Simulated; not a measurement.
Rows from a G0W0 calculation on SiO2 (Ima2) (G0W0 on LDA, plane waves, PAW; PAW set soft_1; 4×4×4 mesh, 840 empty bands, screening to 150 eV, PAW set soft_1 files), in eV. Spin-orbit coupling is left out.

```
row      Σx     Σc     Vxc     Z
  A   -6.44  -3.15  -11.27  0.86
  B   -6.26  -2.99  -10.70  0.88
  C   -8.04  -3.52  -13.43  0.86
  D  -26.27   3.95  -20.47  0.80
  E  -26.77   3.95  -21.02  0.80
  F   -5.40  -3.43  -10.58  0.86
```

**Question.** Which rows are filled states and which are empty ones, and how can one tell?

Filled: D and E. Empty: A, B, C and F. The sign of Σc tells: for a filled state bare exchange, which holds its interaction with itself, lies below Vxc (Σx − Vxc is -5.8 eV or lower here) and screening gives part back as a positive Σc. For an empty state Σx lies above Vxc (+4.4 eV or more) and the Coulomb hole leaves Σc negative.

Cost of the run (G0W0, LDA, SiO2, 12 atoms, k-mesh 4×4×4, cutoff 420 eV, 840 empty bands, screening cutoff 150 eV, contour deformation): 1.8 min of wall time on 1 × NVIDIA H100 80GB HBM3 (shared by up to 6 runs) with 3 threads of AMD EPYC 7R13 (Zen 3), shared host.

[Paths, hosts, dates, memory and timing lines, banners, echoed tables and standing remarks are left out of the program output.]

[Logs are printed without paths, hosts, clocks, repeated set-up lines and the standing remarks that a program may print on its own settings, such as how far it seeks lower states.]

[Runs of the session that timed out or met a known fault of the program may be left out.]

[Cells called generated may have been cut or substituted from an entry of the Crystallography Open Database or the Materials Project.]

[Hosts, paths, dates, database ids (printed as entryN), source tags and the programs' standing remarks are cut or masked in the printed files.]
